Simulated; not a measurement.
# CoO: which magnetic order is lowest, part 2 of 2

Aim: find out whether CoO carries moments, and which collinear order costs least.

Plane-wave spin-polarised DFT; first run at PBEsol with U = 3.5 eV on Co d; each input names its own settings.

So far, largest site moment (μB): step 2 (run 1 (ferro +)) 2.59; step 3 (run 2 (antiferro q=(0,1/2,1/2) +−)) 2.59; step 4 (order 3, typed as antiferro q=(0,0,1/2) +−) 2.52.

### Step 5. Run 4 (ferro +)

Level of this step: PBEsol with U = 3.5 eV on Co d; plane-wave spin-polarised DFT, collinear, PAW, self-consistent single point; PAW set soft_1.

The density is converged from the given moments; the state reached depends on that start.

The same order again, its shells started from the orbital state of the lowest run.

Contents of input.yaml:

```yaml
crystal:
  lattice:
    - [0.0, 2.1315, 2.1315]
    - [2.1315, 0.0, 2.1315]
    - [2.1315, 2.1315, 0.0]
  atoms:
    - { symbol: Co, position: [0.0, 0.0, 0.0], spin: 3.0 }
    - { symbol: O, position: [0.5, 0.5, 0.5] }
magnetization:
  spin_polarized: true
kpoints:
  mp_grid: { grid: [12, 12, 12] }
hamiltonian:
  xc: pbesol
  hubbard:
    occupation_matrices:
      a0_more:
        matrix:
          - [0.9917, 0.0, 0.0, 0.0, -0.0002]
          - [0.0, 0.9971, 0.0004, 0.0003, -0.0005]
          - [0.0, 0.0004, 0.9971, -0.0003, -0.0005]
          - [0.0, 0.0003, -0.0003, 0.9918, 0.0]
          - [-0.0002, -0.0005, -0.0005, 0.0, 0.997]
      a0_less:
        matrix:
          - [0.1835, -0.0626, -0.0626, 0.0, -0.1192]
          - [-0.0626, 0.6703, -0.292, -0.1072, 0.3094]
          - [-0.0626, -0.292, 0.6703, 0.1072, 0.3094]
          - [0.0, -0.1072, 0.1072, 0.1865, 0.0]
          - [-0.1192, 0.3094, 0.3094, 0.0, 0.6356]
    sites:
      - { site: 0, l: d, u_eff: 3.5, starting_ns: [{ spin: up, occupation_matrix: a0_more }, { spin: down, occupation_matrix: a0_less }] }
    projectors: ortho-atomic
  pseudopotentials: { kind: paw, paw: { folder: soft_1 }, xc_functional: pbe }
scf:
  occupations: { method: fermi_dirac, width: 0.05 }
  lower_state_search: "off"
checkpoint:
  write: ground.run
  compress: false
  write_wavefunctions: false
  write_every: 100000
```

Run with:

```sh
$ dft run input.yaml --threads 4 --pin off --max-ram 8192MiB --backend cpu --events-out ev --progress --plain --runs-dir out
```

Numbers of over 12 decimals in the logs are rounded to 6 here.

Log:

```text
[...]
Crystal: 2 atoms, lattice volume = 19.368 Å³
Basis set: ecut = 420 eV, 339 PW (Γ)
Bands: 17, of which v1, the nominal top of the filled ones, is band 12 counted from 1 (11 counted from 0)
Symmetry: 4 space group operations
k-points: 476 of 1728
[...]
Starting moments: Σ|m| = 3 μB on 1 of 2 sites
[...]
Free energy (F): -5651.389335 eV
[...]
Internal energy: -5651.389335 eV  (E = F + TS)
E sigma→0 (E₀):  -5651.389335 eV
Entropy (-TS):   -0.000000 eV (-0.000 meV/atom)
Fermi energy:    13.897136 eV
[...]
--- Specified on-site occupations, and those of the state reported ---
  electrons in the specified blocks: 7.3209 specified, 7.2918 found
[...]
Occupation matrices written to <dir>
[key lines of the parts left out:]
SCF converged after 16 iterations
Magnetization: 3.0000 μB (13.0000 up, 10.0000 down)
```

Elapsed: 7.3 s, on 4 threads of Arm Neoverse V2, shared host; peak memory 0.53 GiB.

The run ends ferromagnetic, with moments up to 2.59 μB.

It ends on the same state as the earlier run of this order.

### Step 6. Order 5, typed as antiferro q=(0,1/2,1/2) +−

An open shell under U can end in several orbital states, so this order is run again from the occupation matrices of the lowest run so far.

Changes to input.yaml since step 5:

```diff
@@ -3,6 +3,8 @@
     - [0.0, 2.1315, 2.1315]
-    - [2.1315, 0.0, 2.1315]
-    - [2.1315, 2.1315, 0.0]
+    - [4.263, 0.0, 4.263]
+    - [4.263, 2.1315, 2.1315]
   atoms:
     - { symbol: Co, position: [0.0, 0.0, 0.0], spin: 3.0 }
+    - { symbol: Co, position: [0.0, 0.5, 0.0], spin: -3.0 }
+    - { symbol: O, position: [0.5, 0.0, 0.5] }
     - { symbol: O, position: [0.5, 0.5, 0.5] }
@@ -11,3 +13,3 @@
 kpoints:
-  mp_grid: { grid: [12, 12, 12] }
+  mp_grid: { grid: [12, 6, 12] }
 hamiltonian:
@@ -32,2 +34,3 @@
       - { site: 0, l: d, u_eff: 3.5, starting_ns: [{ spin: up, occupation_matrix: a0_more }, { spin: down, occupation_matrix: a0_less }] }
+      - { site: 1, l: d, u_eff: 3.5, starting_ns: [{ spin: up, occupation_matrix: a0_less }, { spin: down, occupation_matrix: a0_more }] }
     projectors: ortho-atomic
```

Log:

```text
[...]
Crystal: 4 atoms, lattice volume = 38.736 Å³
Basis set: ecut = 420 eV, 727 PW (Γ), FFT grids on a1, a2−a3, −a1+a3
Bands: 32, of which v1, the nominal top of the filled ones, is band 23 counted from 1 (22 counted from 0)
Symmetry: 2 space group operations
k-points: 436 of 864
[...]
Starting moments: Σ|m| = 6 μB on 2 of 4 sites
[...]
Free energy (F): -11302.739809 eV
[...]
Internal energy: -11302.739809 eV  (E = F + TS)
E sigma→0 (E₀):  -11302.739809 eV
Entropy (-TS):   -0.000000 eV (-0.000 meV/atom)
Fermi energy:    14.093612 eV
[...]
--- Specified on-site occupations, and those of the state reported ---
  electrons in the specified blocks: 14.6418 specified, 14.5734 found
[...]
Occupation matrices written to <dir>
[key lines of the parts left out:]
SCF converged after 16 iterations
Magnetization: 0.0000 μB (23.0000 up, 23.0000 down)
```

It took 10 s on 4 threads; peak memory 0.96 GiB.

The run ends antiferromagnetic, with moments up to 2.59 μB, 9.72 meV an atom above the first run in free energy.

It ends on the same state as the earlier run of this order.

### Step 7. Ranking

Lowest of the starts tried; no proof of the ground state. Ranking, by row:

| typed order | final state | order kept | energy over the lowest (meV an atom) | energy (meV a magnetic atom) | largest moment (μB) | net moment (μB a cell) | atoms |
| --- | --- | --- | --- | --- | --- | --- | --- |
| antiferro q=(0,0,1/2) +- | antiferromagnetic | yes | 0 | 0 | 2.525 | 0 | 4 |
| ferro + | ferromagnetic | yes | 44.7 | 89.4 | 2.594 | 3 | 2 |
| antiferro q=(0,1/2,1/2) +- | antiferromagnetic | yes | 54.41 | 108.8 | 2.587 | 0 | 4 |

### Step 8. Do the couplings give these energies?

Couplings from a run on the lowest state (constrained moments), the nearest shells, then any above a tenth of the largest J:

```
 pair  distance (Å)  mean J (meV)  range within the shell (meV)
Co–Co          3.01          1.16                           1.7
Co–Co          4.26         -7.46                          0.10
Co–Co          5.22        0.0143                         0.052
Co–Co          6.03        -0.121                         0.011
Co–Co          6.74       -0.0381                         0.054
Co–Co          7.38      -0.00348                             0
Co–Co          7.98      -0.00119                             0
Co–Co          8.53         0.149                             0
```

With E = −Σ J e·e over ordered pairs, summed pair by pair out to 9.04 Å, the orders cost (meV a magnetic atom):

```csv
typed order,self-consistent,from the couplings
"antiferro q=(0,0,1/2) +-",0.0,0.0
ferro +,89.4,75.2
"antiferro q=(0,1/2,1/2) +-",108.8,93.1
```

### Step 9. What came out

- lowest state found: antiferromagnetic (typed antiferro q=(0,0,1/2) +−)
- largest site moment in that state: 2.52 μB
- net moment a cell in that state: 0 μB
- next state: ferromagnetic, 89.4 meV a magnetic atom higher

What this shows: Of the runs that finished, the antiferromagnetic state from the start «antiferro q=(0,0,1/2) +−» lies lowest, with moments up to 2.52 μB, 89 meV a magnetic atom below the next, a ferromagnetic state. The moments on Co change by no more than 3 % between the orders, so they keep their size. A coupling run on the lowest state with moments reads a negative rotation (-18 meV a cell at q = (-0.50, -0.50, 0.00) of its cell, a point of a coarse mesh), so another order, collinear or not, may lie lower; for orders in the ranking the self-consistent energies outweigh this reading. The couplings rank the orders as the self-consistent runs do; the largest miss is 15.7 meV, on an order at 109 meV.

What this leaves open: Only 3 distinct collinear end states were compared; further patterns, canted and longer-period orders are not in the ranking. The cell is a database entry; whether it is the phase that this substance takes at low temperature was not checked, so the results belong to this structure alone. The program's own search for lower states was off in the run that this rests on.

[Logs and program files are shortened in this print: banners, set-up blocks, solver, clock and traceback lines can be left out without a mark of their own.]

[Logs are printed without paths, hosts, clocks, repeated set-up lines and the standing remarks that a program may print on its own settings, such as how far it seeks lower states.]

[Hosts, paths, dates, database ids (printed as entryN), source tags and the programs' standing remarks are cut or masked in the printed files.]

[Where a cell is said to come from a database of computed structures, the database is the Materials Project.]
